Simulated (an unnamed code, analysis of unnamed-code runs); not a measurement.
# A defect in a sheet: V_H in monolayer AlHO2, part 3 of 3

Question: what does V_H cost in monolayer AlHO2, which spin state does it take, and where do its states lie against the vacuum level? Model: a cell of 96 host atoms with 1 H taken out, with vacuum above and below.

unnamed code; plane-wave PAW DFT, PBEsol; supercells relaxed in a periodic cell with vacuum, the primitive cell and the final single points with the Coulomb interaction cut along the normal.

So far. Step 4 (Band edges against the vacuum level): The band edges were searched for over the zone, on the density of this mesh. The valence top lies 5.71 eV and the conduction bottom 1.36 eV below the vacuum level: a gap of 4.35 eV. Step 5 (Relaxing the neutral defect): With the common shift of the atoms taken out, the largest displacement is 0.17 Å, and the sheet with its defect is 0.07 Å thicker than the perfect one.

### Step 6. Energies and states on the vacuum scale

Level of this step: plane-wave PAW DFT, PBEsol, Coulomb cut-off along the normal; single point of a defect in a monolayer on the structure relaxed with PBEsol (unnamed code).

Single points with the cut-off give energies without the images along the normal, and levels against the vacuum; the images in the plane remain.

The cell differs from the one that the last finished run ended in (c 19.000 → 37.000 Å).

File q0_M1.point.pbesol/input.yaml:

```yaml
crystal:
  lattice:
    - [11.52474541, 0.0, 0.0]
    - [0.0, 10.97845582, 0.0]
    - [0.0, 0.0, 37.0]
  atoms:
    - { symbol: Al, position: [7.374e-05, 0.01038847, 0.47726515] }
    - { symbol: Al, position: [0.12519204, 0.17691178, 0.52301848] }
[... 8 atom lines left out ...]
    - { symbol: H, position: [0.25353677, 0.44427843, 0.57255038] }
[... 22 atom lines left out ...]
    - { symbol: Al, position: [0.37507753, 0.51027823, 0.52269151] }
[... 2 atom lines left out ...]
    - { symbol: O, position: [0.50008432, 0.52464053, 0.55428328] }
    - { symbol: O, position: [0.37626681, 0.34363038, 0.51378943] }
[... 18 atom lines left out ...]
    - { symbol: Al, position: [0.62507888, 0.51025614, 0.52269742] }
[... 4 atom lines left out ...]
    - { symbol: O, position: [0.62389022, 0.34363075, 0.51378886] }
[... 32 atom lines left out ...]
    - { symbol: O, position: [0.87551832, 0.67616883, 0.44366224] }
  periodic: [true, true, false]
basis:
  ecutwfc: 420
  xc_grid: 2
hamiltonian:
  xc: pbesol
kpoints:
  mp_grid: { grid: [1, 1, 1] }
magnetization:
  spin_polarized: true
  initial_magnetization: 1
  spin_locking: { lock_magnetization: hard }
scf:
  occupations: { method: fixed }
  max_iter: 60
output:
  forces: true
  eigenvalues: true
  eigenstates: { localisation: true }
  populations: true
  band_densities: [{ bands: [v1, v1] }, { bands: [c1, c1] }]
  dos: { e_range: [-4, 4], de: 0.05, method: smearing }
  write_density: true
  write_potential: true
  volumetric_format: npy
checkpoint:
  write: "../q0_M1.point.pbesol.run"
  compress: false
  write_wavefunctions: false
  write_every: 100000
```

On the command line:

```console
$ dft run input.yaml --threads 4 --pin off --max-ram 10362MiB --backend cpu --events-out ev --progress --plain --runs-dir out
```

Numbers of over 12 decimals in the logs are rounded to 6 here.

Log:

```text
[...]
Crystal: 95 atoms, lattice volume = 4681.385 Å³
Basis set: ecut = 420 eV, 91561 PW (Γ), exchange–correlation on 160×150×500 points (8 copies of the dense FFT grid, shifted against one another)
Bands: 287, of which v1, the nominal top of the filled ones, is band 192 counted from 1 (191 counted from 0)
Symmetry: 1 space group operations
[...]
k-points: 1
[...]
Starting moments: Σ|m| = 1 μB on 95 of 95 sites
[...]
SCF iter   1: F=—  HF=-40034.056957 eV  |F-HF|=—  |Δ(HF+E_count)|=         —  Δρ=3.40e-2 (↑3.34e-2 ↓3.40e-2)  dr2=2.13e2  dr2_m=1.13e0  M=1.000 μB ∫|m|=1.038 μB  β_m=0.30  ethr=3.10e-3  ⟨swp⟩=7.0  Hψ=2761  notcnv=0  defer=178
[...]
SCF iter  18: F=-39964.840097 eV  HF=-39964.840097 eV  |F-HF|=1.42e-9  |Δ(HF+E_count)|=   4.34e-9  Δρ=3.11e-7 (↑1.50e-7 ↓3.11e-7)  dr2=1.55e-9  dr2_m=1.78e-9  M=1.000 μB ∫|m|=1.088 μB  ethr=1.49e-11  ⟨swp⟩=11.5  Hψ=3895  notcnv=0
SCF 1 converged in 18 iterations: F = -39964.840097 eV  dr2 = 1.55e-9
[...]
SCF converged after 18 iterations
[...]
Magnetization: 1.0000 μB (192.0000 up, 191.0000 down)
Absolute magnetization: 1.0895 μB (∫|ρ↑−ρ↓|, with the PAW one-centre terms)
[...]
Per-site moments (μB) at R_I (Å): [(-6.455101120882358e-6, 0.765474), (7.378032396860913e-6, 0.766623), (-4.346054118947412e-6, 0.400729), [... 92 left out ...]
Free energy (F): -39964.840097 eV
[...]
Internal energy: -39964.840097 eV  (E = F + TS)
E sigma→0 (E₀):  -39964.840097 eV
Fermi energy:    -5.785734 (↑ -5.800566, ↓ -5.785734) eV
[...]
--- Forces (eV/Å), atoms counted from 1 ---
  atom   1  Al    -0.00013861     0.00143081     0.01109238
  atom   2  Al     0.00154710     0.00107475     0.01132152
  [... 8 atoms left out ...]
  atom  11  H     -0.00692631     0.00337052     0.00108521
  [... 2 atoms left out ...]
  atom  14  O      0.00254262    -0.00135721    -0.00529603
  [... 15 atoms left out ...]
  atom  30  O      0.00037829    -0.00049525    -0.00927504
  [... 3 atoms left out ...]
  atom  34  Al    -0.00060795    -0.00335202     0.00537272
  [... 2 atoms left out ...]
  atom  37  O     -0.00104256     0.00331390    -0.00058103
  atom  38  O      0.00034981     0.00286908    -0.00443881
  [... 18 atoms left out ...]
  atom  57  Al     0.00232623    -0.00095648     0.00427153
  atom  58  H      0.00690803     0.00331901     0.00042715
  [... 2 atoms left out ...]
  atom  61  O     -0.00337260    -0.00118505    -0.00548059
  atom  62  O     -0.00070081     0.00155926    -0.00482814
  [... 33 atoms left out ...]
  max |Σ_I F_I| component: 7.57e-5 eV/Å
--- Band table (eV) ---
[...]
° read free of the cell's end (the report's vacuum.weakly_bound_levels)
  °? not known for the slab's own: over its row's bound_up_to_ev there, or no deeper under its free states than its continued_xc_part_ev in size
--- Löwdin populations: 95 sites ---
  site symbol       q [e]    m [muB]
     0     Al      1.7207    -0.0001
     1     Al      1.7182    -0.0000
  [... 8 atoms left out ...]
    10      H      0.5863     0.0000
  [... 2 atoms left out ...]
    13      O      6.7299     0.0000
  [... 15 atoms left out ...]
    29      O      6.7242     0.0003
  [... 3 atoms left out ...]
    33     Al      1.7219    -0.0156
  [... 2 atoms left out ...]
    36      O      6.5148     0.7736
    37      O      6.7984     0.0264
  [... 18 atoms left out ...]
    56     Al      1.7219    -0.0156
    57      H      0.5863     0.0000
  [... 2 atoms left out ...]
    60      O      6.7299     0.0000
    61      O      6.7984     0.0263
  [... 33 atoms left out ...]
  spilling = 0.009078 (of n_electrons = 383.000000)
--- Band densities, each state counted as filled ---
  window                                       electrons  max residual (eV)  cut levels
  bands: [v1, v1]                    1.000000 + 1.000000             3.5e-4           0
  bands: [c1, c1]                    1.000000 + 1.000000             4.0e-4           0
```

Wall time 90 s (4 threads of Intel Xeon 6975P-C (Granite Rapids), shared host); peak memory 7 GiB.

With the cut-off the largest force on the relaxed structure is 0.015 eV/Å, so the structure stays at rest.

States next to the filling edge at the first k-point, on the run's own zero (eigenstates.tsv). The participation number counts the atoms that a state is spread over, of 95; bands count from 0.

| spin | band | energy (eV) | occupation | participation | largest share on | share |
| --- | --- | --- | --- | --- | --- | --- |
| down | 185 | -6.548 | 1.00 | 26.7 | O29 | 0.08 |
| down | 186 | -6.530 | 1.00 | 26.9 | O36 | 0.08 |
| down | 187 | -6.530 | 1.00 | 18.3 | O30 | 0.17 |
| down | 188 | -6.503 | 1.00 | 29.9 | O70 | 0.06 |
| down | 189 | -6.236 | 1.00 | 3.3 | O37 | 0.46 |
| down | 190 | -5.786 | 1.00 | 28.1 | O36 | 0.04 |
| down | 191 | -5.584 | 0.00 | 2.0 | O37 | 0.69 |
| down | 192 | -1.383 | 0.00 | 41.5 | H20 | 0.04 |
| down | 193 | -0.908 | 0.00 | 33.0 | H90 | 0.06 |
| down | 194 | -0.160 | 0.00 | 29.6 | H43 | 0.05 |
| down | 195 | -0.148 | 0.00 | 23.4 | H67 | 0.09 |
| up | 186 | -6.558 | 1.00 | 19.5 | O92 | 0.12 |
| up | 187 | -6.549 | 1.00 | 40.3 | O6 | 0.06 |
| up | 188 | -6.536 | 1.00 | 16.3 | O30 | 0.19 |
| up | 189 | -6.535 | 1.00 | 17.5 | O36 | 0.14 |
| up | 190 | -6.428 | 1.00 | 8.6 | O36 | 0.25 |
| up | 191 | -5.801 | 1.00 | 28.0 | O36 | 0.04 |
| up | 192 | -1.386 | 0.00 | 41.7 | H20 | 0.04 |
| up | 193 | -0.911 | 0.00 | 33.2 | H90 | 0.06 |
| up | 194 | -0.161 | 0.00 | 29.7 | H43 | 0.05 |
| up | 195 | -0.150 | 0.00 | 23.7 | H67 | 0.09 |
| up | 196 | -0.073 | 0.00 | 18.0 | H35 | 0.12 |

Under PBEsol at the zone centre alone, the highest filled state is spin down, spread over 28 of 95 atoms, and the lowest empty one, 0.20 eV above it, is spin down, spread over 2 of 95 atoms.

Valence electrons by atom (Löwdin), nearest atoms first, with the excess over far atoms of the same element, which can also hold differences between inequivalent host sites (the log counts sites from 0):

| atom | distance from the centre (Å) | electrons | excess |
| --- | --- | --- | --- |
| O37 | 1.14 | 6.515 | -0.247 |
| Al34 | 2.43 | 1.722 | 0.002 |
| Al57 | 2.43 | 1.722 | 0.002 |
| O38 | 2.75 | 6.798 | 0.036 |
| O62 | 2.75 | 6.798 | 0.036 |
| H11 | 2.84 | 0.586 | -0.006 |
| H58 | 2.84 | 0.586 | -0.006 |
| O30 | 2.96 | 6.724 | -0.038 |

The largest moments in the atoms' spheres: O37 0.61, O70 0.06, O46 0.06, O38 0.02, O62 0.02, O36 0.01 μB.

Spin density in the cb plane at fractional x = 0.500, through the centre, with atoms of H and O and Al within 0.45 Å of it.

Values in units of 1e-1 e/Å³, 13 rows by 16 columns, each cell a mean:
```
0.0 0.0 0.0 0.0 0.0 0.0 0.0 0.0 0.0 0.0 0.0 0.0 0.0 0.0 0.0 0.0
0.0 0.0 0.0 0.0 0.0 0.0 0.0 0.0 0.0 0.0 0.0 0.0 0.0 0.0 0.0 0.0
0.0 0.0 0.0 0.0 0.0 0.0 0.0 0.0 0.0 0.0 0.0 0.0 0.0 0.0 0.0 0.0
0.0 0.0 0.0 0.0 0.0 0.0 0.0 0.0 0.0 0.0 0.0 0.0 0.0 0.0 0.0 0.0
0.0 0.0 0.0 0.0 0.0 0.0 0.0 0.2 0.0 0.0 0.0 0.0 0.0 0.0 0.0 0.0
0.0 0.0 0.0 0.0 0.0 0.0 0.3 5.7 0.1 0.0 0.0 0.0 0.0 0.0 0.0 0.0
0.0 0.0 0.0 0.0 0.1 0.1 0.0 5.9 0.9 0.0 0.0 0.0 0.0 0.0 0.0 0.0
0.0 0.0 0.0 0.0 0.0 0.0 0.0 0.4 0.2 0.0 0.0 0.0 0.0 0.0 0.0 0.0
0.0 0.0 0.0 0.0 0.0 0.0 0.0 0.0 0.0 0.0 0.0 0.0 0.0 0.0 0.0 0.0
0.0 0.0 0.0 0.0 0.0 0.0 0.0 0.0 0.0 0.0 0.0 0.0 0.0 0.0 0.0 0.0
0.0 0.0 0.0 0.0 0.0 0.0 0.0 0.0 0.0 0.0 0.0 0.0 0.0 0.0 0.0 0.0
0.0 0.0 0.0 0.0 0.0 0.0 0.0 0.0 0.0 0.0 0.0 0.0 0.0 0.0 0.0 0.0
0.0 0.0 0.0 0.0 0.0 0.0 0.0 0.0 0.0 0.0 0.0 0.0 0.0 0.0 0.0 0.0
```
Columns run along c (16.0 Å, from fractional 0.35 to 0.79 of the cell), rows up along b (11.0 Å). Atoms in or near the plane, at fractional coordinates: H at (0.57, 0.10), O at (0.49, 0.18), O at (0.56, 0.17), O at (0.49, 0.51), O at (0.55, 0.52), H at (0.57, 0.77), O at (0.49, 0.84), O at (0.56, 0.84), Al at (0.48, 0.01), Al at (0.48, 0.34), Al at (0.48, 0.68).

Valence density in the cb plane at fractional x = 0.500, through the centre, with atoms of H and O and Al within 0.45 Å of it. It is the smooth field of the valence electrons, not physical close to the nuclei.

Ten steps, logarithmic in the rise over the least value, from '0' (0.0 e/Å³) to '9' (6.7 e/Å³), each cell a mean:
```
00000000112222222111111000000000000000000000
00000000011245532123443100000000000000000000
00000000001368864236886310000000000000000000
00000000001479984347998420000000000000000000
00000000001368864246887520000000000000000000
00000000011245542223466420000000000000000000
00000000112222222111123200000000000000000000
00000000122111122111000000000000000000000000
00000000112222222111111000000000000000000000
00000000011245432224553200000000000000000000
00000000001468863347896310000000000000000000
00000000002489974358997410000000000000000000
00000000001478863235764200000000000000000000
00000000011345532122321000000000000000000000
00000000112222222111000000000000000000000000
00000000122111122110000000000000000000000000
00000000112212222111110000000000000000000000
00000000011245532112332100000000000000000000
00000000001368864235786310000000000000000000
00000000001479985347998420000000000000000000
00000000001368864346897520000000000000000000
00000000011245542223566420000000000000000000
00000000112222222111233210000000000000000000
00000000122111122110011000000000000000000000
```
Columns run along c (16.0 Å, from fractional 0.35 to 0.79 of the cell), rows up along b (11.0 Å). Atoms in or near the plane, at fractional coordinates: H at (0.57, 0.10), O at (0.49, 0.18), O at (0.56, 0.17), O at (0.49, 0.51), O at (0.55, 0.52), H at (0.57, 0.77), O at (0.49, 0.84), O at (0.56, 0.84), Al at (0.48, 0.01), Al at (0.48, 0.34), Al at (0.48, 0.68).

Electrostatic potential energy in the cb plane at fractional x = 0.500, through the centre, with atoms of H and O and Al within 0.45 Å of it. With pseudopotentials it is smooth inside the atoms' cores, unlike the true potential.

Values in eV, 13 rows by 16 columns, each cell a mean:
```
  0   0  -1  -4 -16 -12  -1   0   1   0   0   0   0   0   0   0
  0   0  -1   0 -16 -22  -4 -28  -7   0   0   0   0   0   0   0
  0   0   0   0 -15 -19  -3 -26 -20  -1   0   0   0   0   0   0
  0   0   1  -4 -17 -13  -1  -3 -10  -1   0   0   0   0   0   0
  0   0   0  -6 -16 -14  -1   0   0   0   0   0   0   0   0   0
  0   0  -1  -1 -14 -14  -4 -25  -3   1   0   0   0   0   0   0
  0   0   0   0 -20 -24  -4 -29  -5   1   1   0   0   0   0   0
  0   0   1  -2 -15 -11  -1  -1   1   1   1   0   0   0   0   0
  0   0   0  -6 -15 -15  -1   1   1   1   1   0   0   0   0   0
  0   0  -1  -3 -14 -11  -2  -4   1   1   0   0   0   0   0   0
  0   0   0   0 -19 -28  -4 -34 -11   1   0   0   0   0   0   0
  0   0   0  -1 -13 -13  -2 -18 -21  -1   0   0   0   0   0   0
  0   0   0  -6 -15 -15  -1  -1  -4  -1   0   0   0   0   0   0
```
Columns run along c (16.0 Å, from fractional 0.35 to 0.79 of the cell; values clipped at the 3rd and 97th percentile), rows up along b (11.0 Å). Atoms in or near the plane, at fractional coordinates: H at (0.57, 0.10), O at (0.49, 0.18), O at (0.56, 0.17), O at (0.49, 0.51), O at (0.55, 0.52), H at (0.57, 0.77), O at (0.49, 0.84), O at (0.56, 0.84), Al at (0.48, 0.01), Al at (0.48, 0.34), Al at (0.48, 0.68).

Formation energy from total energies, with H (H2 molecule) as references:

| total moment (μB) | formation energy (eV) |
| --- | --- |
| 1 | 3.14 |

Levels in the gap that spread over about a quarter of the atoms at most (wider ones, and those within about 0.1 eV of an edge, are left out):

| spin | occupation | above the perfect sheet's valence top (eV) | atoms it spreads over |
| --- | --- | --- | --- |
| down | 0.00 | 0.13 | 2.0 |

### Step 7. Outcome

- valence top of the perfect sheet below vacuum: 5.71 eV
- gap of the perfect sheet (PBEsol): 4.35 eV
- largest displacement, common shift taken out: 0.17 Å
- atoms nearest to the centre: O 1.14, Al 2.43, Al 2.43, O 2.75, O 2.75, H 2.84, H 2.84 Å
- formation energy, elements as references (PBEsol): 3.14 eV
- moment of the lowest state among those obtained: 1 μB
- levels over 0.1 eV inside the gap, on about a quarter of the atoms or fewer: 1

**Reading.** Under PBEsol the neutral defect costs 3.14 eV against the perfect sheet and the elements' reference phases, with the moment held at 1 μB, the only one obtained. 1 localised Kohn–Sham level lies inside the gap, counting those on about a quarter of the atoms or fewer and clear of the band edges; the lowest empty one is 4.23 eV below the conduction bottom. What this leaves open: the images lie 11.0 Å apart in the plane; semilocal functionals make the gap too small and spread bound carriers; Kohn–Sham levels are not transition levels, and excitons, strong in sheets, are left out; a free-standing sheet, no substrate.

[Logs are printed without paths, hosts, clocks, repeated set-up lines and the standing remarks that a program may print on its own settings, such as how far it seeks lower states.]

[Hosts, paths, dates, database ids (printed as entryN), source tags and the programs' standing remarks are cut or masked in the printed files.]

[Maps of the electrostatic potential energy from the unnamed code leave out the sawtooth potential of an applied field or a dipole correction, so their vacuum need not be flat.]
